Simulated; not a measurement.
# Calculated records

**Lattice dynamics of NaI (Fm-3m)**

The structure is cubic, space group Fm-3m (No. 225). The conventional cell has a = 6.528 Å, b = 6.528 Å, c = 6.528 Å, α = 90.00°, β = 90.00°, γ = 90.00°. Nearest to Na lie 6 I at 3.26 Å. Nearest to I lie 6 Na at 3.26 Å. Farther neighbours and most contacts between anions are not listed.

```yaml
method: DFT PBE, scalar-relativistic, plane waves, PAW
program: unnamed code
settings_of_one_run: cutoff 420 eV, 8×8×8 k-mesh, 4×4×4 q-mesh, fixed occupations
cost: 5 runs, 2.6 min in all on 4 threads of Arm Neoverse V2, shared host (the runs of this entry)
notes: Spin-orbit coupling is left out, which can matter for the heavy elements here. With the macroscopic field of the longitudinal modes the top of the zone-centre spectrum lies at 163 cm⁻¹, against 103 cm⁻¹ without it. These are harmonic frequencies at zero temperature: anharmonic shifts, linewidths and thermal expansion are left out.
space_group_after_relaxation_within_0p01_a: Fm-3m
volume_per_atom: 34.8 Å³
gap_on_the_k_mesh: 3.58 eV
highest_optical_mode_at_the_zone_centre_no_lo_to_term: 103 cm⁻¹
top_of_the_zone_centre_spectrum_with_the_field: 163 cm⁻¹
lowest_optical_zone_centre_mode: 103 cm⁻¹
mean_high_frequency_dielectric_constant: 3.33
mean_static_dielectric_constant: 8.31
largest_born_charge_third_of_the_trace: 1.21 e
lowest_mode_on_the_q_mesh_acoustic_modes_at_gamma_apart: 29.7 cm⁻¹
highest_frequency_on_the_path_or_at_a_solved_wavevector: 164 cm⁻¹
zero_point_energy_per_atom: 15.5 meV
heat_capacity_at_300_k: 24.6 J/(mol atoms K)
vibrational_entropy_at_300_k: 50.8 J/(mol atoms K)
debye_temperature_second_moment: 169 K
imaginary_modes_on_the_4x4x4_q_mesh: none
```

The structure is a minimum as far as tested: no mode is imaginary at the 8 irreducible wavevectors of the 4×4×4 mesh, and the softest away from the acoustic zeros lies at 30 cm⁻¹. Without the field, the optical modes at Γ form one degenerate level at 103 cm⁻¹.

[Logs are printed without paths, hosts, clocks, repeated set-up lines and the standing remarks that a program may print on its own settings, such as how far it seeks lower states.]

[Hosts, paths, dates, database ids (printed as entryN), source tags and the programs' standing remarks are cut or masked in the printed files.]
